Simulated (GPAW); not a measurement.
CdSe (Cadmoselite), treated twice.

The database entry behind the starting cell differs from later determinations by our own check (inner coordinate of an old entry), so it need not match the best structure at ambient conditions.

```xyz
4
Lattice="4.3000 0.0000 0.0000 -2.1500 3.7239 0.0000 0.0000 0.0000 7.0200" Properties=species:S:1:pos:R:3 pbc="T T T"
Cd    0.0000    2.4826    0.0000
Cd    2.1500    1.2413    3.5100
Se    0.0000    2.4826    2.7027
Se    2.1500    1.2413    6.2127
```

The cell and positions come from the Crystallography Open Database and are kept as given unless a step says otherwise.

The first (GPAW, G0W0 on LDA, PAW, 3×3×2 mesh, 468 bands, screening to 150 eV, Godby-Needs plasmon pole) moved the gap on the mesh from 0.42 eV to 1.33 eV.

Q: What gap does the second give (GPAW, G0W0 on LDA, extrapolated in the cutoff, PAW, 3×3×2 mesh, screening to 250 eV, Godby-Needs plasmon pole)?

1.39 eV, that is +0.06 eV from the first. 

These stock PAW sets were not made for GW; the filled d or f shell of Se lies in the frozen core, which bears on start and correction.

In the G0W0, extrapolated in the cutoff run levels were corrected at 1 k point alone, so a gap called «on the mesh» is the least over those, and an edge elsewhere would be missed.

Measured cost of this study's runs, whether or not they are used above (GPAW, LDA, CdSe, 4 atoms, cutoff 450 eV), all on 4 MPI ranks of AMD EPYC 7R43 (Zen 3), shared host:

| run | k-mesh | bands | screening cutoff | frequencies | wall time |
| --- | --- | --- | --- | --- | --- |
| SCF | 6×6×4 | – | – | – | 11 s |
| states at fixed density | 3×3×2 | 1018 | – | – | 31 s |
| G0W0 | 3×3×2 | 468 | 150 eV | plasmon pole | 2.7 min |
| G0W0 | 3×3×2 | – | 250 eV | plasmon pole | 36 min |

Each time is that of one step. Some steps read the files of earlier runs, which need not all be listed here.

[Paths, hosts, dates, memory and timing lines, banners, echoed tables and standing remarks are left out of the program output.]

[Logs are printed without paths, hosts, clocks, repeated set-up lines and the standing remarks that a program may print on its own settings, such as how far it seeks lower states.]

[Runs of the session that timed out or met a known fault of the program may be left out.]

[Hosts, paths, dates, database ids (printed as entryN), source tags and the programs' standing remarks are cut or masked in the printed files.]
